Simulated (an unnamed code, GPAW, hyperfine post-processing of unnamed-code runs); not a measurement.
# An unknown centre in KCl

A crystal of KCl holds a paramagnetic centre. Its spectra are simulated from first-principles parameters (PBE).

Powder spectrum at 34 GHz, first derivative, Gaussian lines 2.6 mT wide from peak to peak, natural isotopes.

Extrema, weak ones left out (mT: height): 954.0: +0.08, 961.5: -0.06, 968.0: +0.07, 975.5: -0.09, 1206.0: +1.00, 1214.4: -1.00, 1378.4: +0.10, 1391.5: -0.09.

Powder spectrum at 130 GHz, first derivative, Gaussian lines 2.6 mT wide from peak to peak, natural isotopes.

Extrema, weak ones left out (mT: height): 4404.6: +0.08, 4423.5: -0.08, 4623.0: +1.00, 4631.5: -1.00, 4814.0: +0.09, 4831.0: -0.08.

ENDOR resolves, among others, these couplings (principal values, MHz): 1 × ¹¹³Cd: -11722.6, -11722.6, -11722.6; 6 × ³⁵Cl: 28.6, 28.6, 55.2.

Q: Which defect is it, and what is its spin Hamiltonian?

The model behind the spectra: Cd¹⁺ on a K site, neutral cell, S = 1/2, g = 2.0073 (isotropic). Other centres could give a similar pattern.

Measured cost of this study's runs, whether or not they are used above (K7CdCl8, 16 atoms, k-mesh 2×2×2), on shared hosts:

| program | run | level | cutoff | hardware | wall time |
| --- | --- | --- | --- | --- | --- |
| unnamed code | relaxation of atoms | PBE, spin-polarised | 420 eV | 4 threads of Arm Neoverse V2 | 6.5 s |
| unnamed code | SCF | PBE, spin-polarised | 420 eV | 4 threads of Arm Neoverse V2 | 5.6 s |

[Hosts, paths, dates, database ids (printed as entryN), source tags and the programs' standing remarks are cut or masked in the printed files.]
